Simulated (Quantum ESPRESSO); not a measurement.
## KMgF3: pressure against volume, fitted and tested on a withheld row

System: KMgF3, 1 K, 1 Mg and 3 F in the cell, space group Pm-3m. From the study “KMgF3 (Pm-3m): zone-centre phonons”.

Method: DFT LDA, scalar-relativistic, plane waves, PseudoDojo norm-conserving pseudopotentials (Quantum ESPRESSO 7.5). Settings shared by all rows: cutoff 92 Ry, 8×8×8 k-mesh, fixed occupations, SCF threshold 1.00e-12 Ry.

Each row is one run; the cell is scaled evenly and the fractional positions agree within 0.0002.

Computed values, one withheld (times on 4 MPI ranks of Arm Neoverse V2, shared host):

```
volume (Å³/atom)  pressure (GPa)  time
          11.212            6.14  20 s
          11.569               ?  20 s
          11.927           -0.01  20 s
          12.285           -2.40  20 s
          12.643           -4.42  20 s
```

Fit the rows given and predict the pressure at volume = 11.569 Å³/atom.

**Law.** The bulk modulus is B = −dP/d ln V, and it changes with volume, so the pressure is fitted as a parabola in u = ln(V/11.927). In symbols, P = c0 + c1 u + c2 u², with pressure in GPa.

**Fit.** Least squares on 4 rows gives c0 = -0.0032357, c1 = -87.1806 and c2 = 196.942.

```
volume (Å³/atom)         u  computed     fit  computed − fit
          11.212  -0.06182      6.14   6.139           0.001
          11.927         0     -0.01  -0.003          -0.007
          12.285  0.029574     -2.40  -2.409           0.009
          12.643  0.058299     -4.42  -4.416          -0.004
```

At V = 11.927, where u = 0, the slope gives B = −dP/d ln V = 87.2 GPa. The fit crosses zero pressure at u = -3.7e-5, V = 11.93 Å³/atom.

**Prediction.** At volume = 11.569 Å³/atom, u = -0.030476, so the law predicts 2.837 GPa. The computed value is 2.81 GPa, 0.027 below the prediction (0.9 % of it). The row lies between fitted rows, so this is an interpolation.

[Host names and launcher messages were left out of these logs when they were recorded.]

[Logs are printed without paths, hosts, clocks, repeated set-up lines and the standing remarks that a program may print on its own settings, such as how far it seeks lower states.]

[Hosts, paths, dates, database ids (printed as entryN), source tags and the programs' standing remarks are cut or masked in the printed files.]
